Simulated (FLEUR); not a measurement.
# Magnetic state of EuS from several starts, part 3 of 3

Does EuS prefer parallel or opposed moments?

FLEUR MaX-R8.1; PBE with U = 6.7 eV, J = 0.7 eV on Eu f; all-electron FLAPW, Dirac cores, scalar-relativistic bands.

So far, largest spin moment in the muffin-tin sphere (μB): step 2 (run 1 (ferro +)) 6.94; step 3 (run 2 (antiferro q=(0,1/2,1/2) +-)) 6.94; step 4 (start 3: antiferro q=(0,0,1/2) +-) 6.95.

The database entry behind the starting cell differs from later determinations by our own check (0.1 to 0.3 % short, probably kX units), so it need not match the best structure at ambient conditions.

## Step 6: Spin–orbit coupling, moments along [001]

Level of this step: PBE with U = 6.7 eV, J = 0.7 eV on Eu f; all-electron FLAPW, Dirac cores, scalar-relativistic bands with spin-orbit coupling (FLEUR).

Spin–orbit coupling ties the spins to the lattice and lets orbital moments form.

A new self-consistent run of the start ferro +, with the moments along z. Here n_mmp_mat seeds f states of whole m by Hund's three rules. The k list default-1 (kpts.xml, not shown) is a Γ-centred 6×6×6 mesh.

inp.xml reads:

```
<?xml version="1.0" encoding="UTF-8" standalone="no"?>
<fleurInput fleurInputVersion="0.39">
   <comment>
      EuS
   </comment>
   <calculationSetup>
      <cutoffs Kmax="3.6" Gmax="10.8" GmaxXC="10.8" numbands="63"/>
      <scfLoop itmax="130" minDistance="0.0001" maxIterBroyd="15" imix="Anderson" alpha="0.05" precondParam="0.0" spinf="2.0" sdNocoIR="T"/>
      <coreElectrons ctail="T" frcor="F" kcrel="0" coretail_lmax="0"/>
      <xcFunctional name="pbe" relativisticCorrections="F"/>
      <magnetism jspins="2"/>
      <soc l_soc="T" theta="0.0" phi="0.0" spav="F"/>
      <expertModes spex="0" secvar="F"/>
      <geometryOptimization l_f="F" forcealpha="1.0" forcemix="BFGS" epsdisp="0.00001" epsforce="0.00001"/>
      <ldaU l_linMix="F" mixParam="0.05" spinf="1.0"/>
   </calculationSetup>
   <cell>
      <bzIntegration valenceElectrons="23.0" mode="hist" fermiSmearingEnergy="0.00293995">
         <kPointListSelection listName="default-1"/>
         <xi:include xmlns:xi="http://www.w3.org/2001/XInclude" href="kpts.xml"> </xi:include>
      </bzIntegration>
      <xi:include xmlns:xi="http://www.w3.org/2001/XInclude" href="sym.xml"> </xi:include>
      <bulkLattice scale="1.0">
         <bravaisMatrix>
            <row-1>    0.0000000000000000     5.6285492621210995     5.6285492621210995</row-1>
            <row-2>    5.6285492621210995     0.0000000000000000     5.6285492621210995</row-2>
            <row-3>    5.6285492621210995     5.6285492621210995     0.0000000000000000</row-3>
         </bravaisMatrix>
      </bulkLattice>
   </cell>
   <atomSpecies>
      <species name="Europium (7.000" element="Eu" atomicNumber="63">
         <mtSphere radius="2.8" gridPoints="925" logIncrement="0.014"/>
         <atomicCutoffs lmax="10" lnonsphr="8"/>
         <electronConfig flipSpins="F">
            <coreConfig>(1s1/2) (2s1/2) (2p1/2) (2p3/2) (3s1/2) (3p1/2) (3p3/2) (4s1/2) (3d3/2) (3d5/2) (4p1/2) (4p3/2) (4d3/2) (4d5/2)</coreConfig>
            <valenceConfig>(5s1/2) (5p1/2) (5p3/2) (6s1/2) (4f5/2) (4f7/2)</valenceConfig>
            <stateOccupation state="(4f5/2)" spinUp="3.0" spinDown="0.0"/>
            <stateOccupation state="(4f7/2)" spinUp="4.0" spinDown="0.0"/>
         </electronConfig>
         <energyParameters s="6" p="6" d="5" f="4"/>
         <ldaU l="3" U="6.7" J="0.7" l_amf="F"/>
         <lo type="SCLO" l="0" n="5" eDeriv="0"/>
         <lo type="SCLO" l="1" n="5" eDeriv="0"/>
      </species>
      <species name="Sulfur (S)" element="S" atomicNumber="16">
         <mtSphere radius="2.17" gridPoints="717" logIncrement="0.016"/>
         <atomicCutoffs lmax="8" lnonsphr="6"/>
         <electronConfig flipSpins="F">
            <coreConfig>(1s1/2) (2s1/2) (2p1/2) (2p3/2)</coreConfig>
            <valenceConfig>(3s1/2) (3p1/2) (3p3/2)</valenceConfig>
            <stateOccupation state="(3p1/2)" spinUp="0.666667" spinDown="0.666667"/>
            <stateOccupation state="(3p3/2)" spinUp="1.333333" spinDown="1.333333"/>
         </electronConfig>
         <energyParameters s="3" p="3" d="3" f="4"/>
      </species>
   </atomSpecies>
   <atomGroups>
      <atomGroup species="Europium (7.000">
         <relPos label="                   1">.0000000000 .0000000000 .0000000000</relPos>
         <force calculate="T" relaxXYZ="TTT"/>
      </atomGroup>
      <atomGroup species="Sulfur (S)">
         <relPos label="                   2">1.000/2.000 1.000/2.000 1.000/2.000</relPos>
         <force calculate="T" relaxXYZ="TTT"/>
      </atomGroup>
   </atomGroups>
   <output dos="F" band="F" slice="F">
      <bandDOS minEnergy="-.5*Htr" maxEnergy="0.5*Htr" sigma="0.015" storeEVData="T"/>
      <plotting iplot="0" polar="F">
         <plot TwoD="T" vec1="  1.0  0.0  0.0" vec2="  0.0  1.0  0.0" vec3="  0.0  0.0  1.0" zero="  0.0  0.0  0.0" file="plot"/>
      </plotting>
      <moessbauerParams electricFieldGradient="F" isomerShift="F" coreHyperfine="F" valenceHyperfine="F"/>
   </output>
</fleurInput>
```

crystal.txt reads:

```
EuS
&input film=F cartesian=F /
0.00000000000  2.97850000000  2.97850000000
2.97850000000  0.00000000000  2.97850000000
2.97850000000  2.97850000000  0.00000000000
1.8897261246
1.0 1.0 1.0

2
63 0.00000000000  0.00000000000  0.00000000000 : 7.000
16 0.50000000000  0.50000000000  0.50000000000

&soc 0.0000000 0.0000000 /
&kpt div1=6 div2=6 div3=6 gamma=T /
```

Launch:

```sh
> OMP_NUM_THREADS=1 inpgen -f crystal.txt > inpgen.log  # inp.xml is then edited as shown
> OMP_NUM_THREADS=1 mpirun -n 4 fleur_MPI > fleur.log
```

The program printed:

```text
[banner, memory and clock lines left out]
Welcome to FLEUR        (www.flapw.de)
      MaX-Release 8.1          (www.max-centre.eu)

 ========== k-point set info ==========
 Selected k-point list: default-1
 k-point list type: mesh
 6 x 6 x 6
 Number of k points: 36

 [... set-up left out ...]
 Iteration:     1   Distance:       6.69965494 me/bohr^3
 Iteration:     2   Distance:       5.93417554 me/bohr^3
 Iteration:     3   Distance:       2.81997171 me/bohr^3
 Iteration:     4   Distance:       2.26715655 me/bohr^3
 Iteration:     5   Distance:       1.47409925 me/bohr^3
 Iteration:     6   Distance:       0.35072026 me/bohr^3
 Iteration:     7   Distance:       0.28538488 me/bohr^3
 Iteration:     8   Distance:       0.05959413 me/bohr^3
 Iteration:     9   Distance:       0.03918185 me/bohr^3
 Iteration:    10   Distance:       0.00907314 me/bohr^3
 Iteration:    11   Distance:       0.00675307 me/bohr^3
 Iteration:    12   Distance:       0.00187811 me/bohr^3
 Iteration:    13   Distance:       0.00063112 me/bohr^3
 Iteration:    14   Distance:       0.00043049 me/bohr^3
 Iteration:    15   Distance:       0.00006292 me/bohr^3

 ********************************************************************
 Run finished successfully
 Stop message:
   all done
 ********************************************************************

--- out.xml (last complete iteration) ---
<iteration numberForCurrentRun="   15" overallNumber="   15">
         [... left out ...]
         <bandgap value="0.5986609995" units="eV"/>
         <sumValenceSingleParticleEnergies value="-2.8775377453" units="Htr"/>
         <FermiEnergy value="0.2439872623" units="Htr"/>
         [... left out ...]
         <magneticMomentsInMTSpheres units="muBohr">
            <globalMagMoment atomType="1" vec="0.00000   0.00000   6.93641"/>
            <globalMagMoment atomType="2" vec="0.00000   0.00000  -0.06093"/>
         </magneticMomentsInMTSpheres>
         <orbitalMomentsInMTSpheres units="muBohr">
            <globalMagMoment atomType="1" vec="0.00000   0.00000  -0.01214"/>
            <globalMagMoment atomType="2" vec="0.00000   0.00000  -0.00036"/>
         </orbitalMomentsInMTSpheres>
         [... left out ...]
         <totalEnergy value="   -11251.8379626314" units="Htr">
            <sumOfEigenvalues value="    -6896.8786073853">
               <coreElectrons value="-6894.0010696400"/>
               <valenceElectrons value="-2.8775377453"/>
            </sumOfEigenvalues>
         [... left out ...]
            <freeEnergy value="-11251.8379719211"/>
            <extrapolationTo0K value="-11251.8379672763"/>
         </totalEnergy>
         [... left out ...]
         <ldaUDensityMatrixConvergence>
            <distance spin="1" distance="0.000001"/>
            <distance spin="2" distance="0.000000"/>
         </ldaUDensityMatrixConvergence>
         <densityConvergence units="me/bohr^3">
            <chargeDensity spin="1" distance="0.0000336439"/>
            <chargeDensity spin="2" distance="0.0000324356"/>
            <overallChargeDensity distance="0.0000629213"/>
            <spinDensity distance="0.0000202206"/>
         </densityConvergence>
      </iteration>
```

Run time: 27 s. Hardware: 4 MPI ranks of Intel Xeon Platinum 8488C (Sapphire Rapids), shared host; peak memory 0.32 GiB.

This step gave:

```yaml
free_energy: -306178.1090 eV
program_s_band_gap_on_this_mesh_in_a_metal_only_a_level_spacing: 0.5987 eV
magnetization: 6.993 μB
final_state: ferromagnetic, with opposed induced moments
largest_moment: 6.936 μB
orbital_moment_along_the_spin: -0.01214 μB
```

Orbital moment in the sphere, along the spin axis by atom:

```csv
atom,"orbital moment in the sphere, along the spin axis (μB)"
Eu1,-0.0121
S2,-0.0004
```

## Step 7: What came out

| Property | Result |
| --- | --- |
| lowest state found | ferromagnetic (typed ferro +) |
| largest site spin moment | 6.94 μB |
| next finished state | antiferromagnetic, 2.06 meV a seeded atom higher |
| orbital moment on the atom of largest spin, along its spin (spin–orbit run) | -0.0121 μB |
| spin plus orbital moment | Eu 6.92 μB |

In words: The lowest state found is ferromagnetic, reached from the start ferro +, with moments up to 6.94 μB. The two lowest states lie so close that the mesh, the functional or spin–orbit coupling could swap them. The shell is near half filling, where Hund's rules give no orbital moment. This is the lowest of 3 finished starts, no proof of the ground state. The f shell is half filled, so the spin-only picture is fair.

[Logs and program files are shortened in this print: banners, set-up blocks, solver, clock and traceback lines can be left out without a mark of their own.]

[Logs are printed without paths, hosts, clocks, repeated set-up lines and the standing remarks that a program may print on its own settings, such as how far it seeks lower states.]

[Hosts, paths, dates, database ids (printed as entryN), source tags and the programs' standing remarks are cut or masked in the printed files.]

[Where a cell is said to come from a database of computed structures, the database is the Materials Project.]
